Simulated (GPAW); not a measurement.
SrHfO3 (Pm-3m), treated twice.

The structure is cubic, space group Pm-3m (No. 221). Conventional cell: a = 4.114 Å, b = 4.114 Å, c = 4.114 Å, α = 90.00°, β = 90.00°, γ = 90.00°. Nearest to Sr lie 12 O at 2.91 Å. Hf has 6 O at 2.06 Å nearest. Nearest to O lie 2 Hf at 2.06 Å and 4 Sr at 2.91 Å. Farther neighbours and most contacts between anions are not listed.

```
Sr Hf O
1.0
     4.11380    0.00000    0.00000
     0.00000    4.11380    0.00000
     0.00000    0.00000    4.11380
Sr Hf O
1 1 3
Direct
  0.50000 0.50000 0.50000
  0.00000 0.00000 0.00000
  0.50000 0.00000 0.00000
  0.00000 0.50000 0.00000
  0.00000 0.00000 0.50000
```

The cell and positions come from the Crystallography Open Database and are kept as given unless a step says otherwise. Spin-orbit coupling is left out unless a run names it.

The first (GPAW, one-shot HSE06 on LDA, PAW, 4×4×4 mesh, static) moved the gap on the mesh from 3.61 eV to 5.82 eV.

**Question.** What gap does the second give (GPAW, one-shot Hartree-Fock on LDA, PAW, 4×4×4 mesh, static)?

14.21 eV, that is +8.39 eV from the first. Without screening, exchange opens the gap far too much.

The 4×4×4 mesh is coarse for this cell, which bears on the long-range parts of exchange and screening.

Wall times in the study that this comes from, which may hold more runs than are used here (GPAW, SrHfO3, 5 atoms, cutoff 600 eV), all on 4 MPI ranks of Arm Neoverse V2, shared host:

| run | level | k-mesh | wall time |
| --- | --- | --- | --- |
| SCF | LDA | 6×6×6 | 11 s |
| hybrid levels | HSE06 on LDA | 4×4×4 | 3.8 s |
| hybrid levels | Hartree-Fock on LDA | 4×4×4 | 3.8 s |

Each time is that of one step. Some steps read the files of earlier runs, which need not all be listed here.

[Paths, hosts, dates, memory and timing lines, banners, echoed tables and standing remarks are left out of the program output.]

[Logs are printed without paths, hosts, clocks, repeated set-up lines and the standing remarks that a program may print on its own settings, such as how far it seeks lower states.]

[Runs of the session that timed out or met a known fault of the program may be left out.]

[Hosts, paths, dates, database ids (printed as entryN), source tags and the programs' standing remarks are cut or masked in the printed files.]
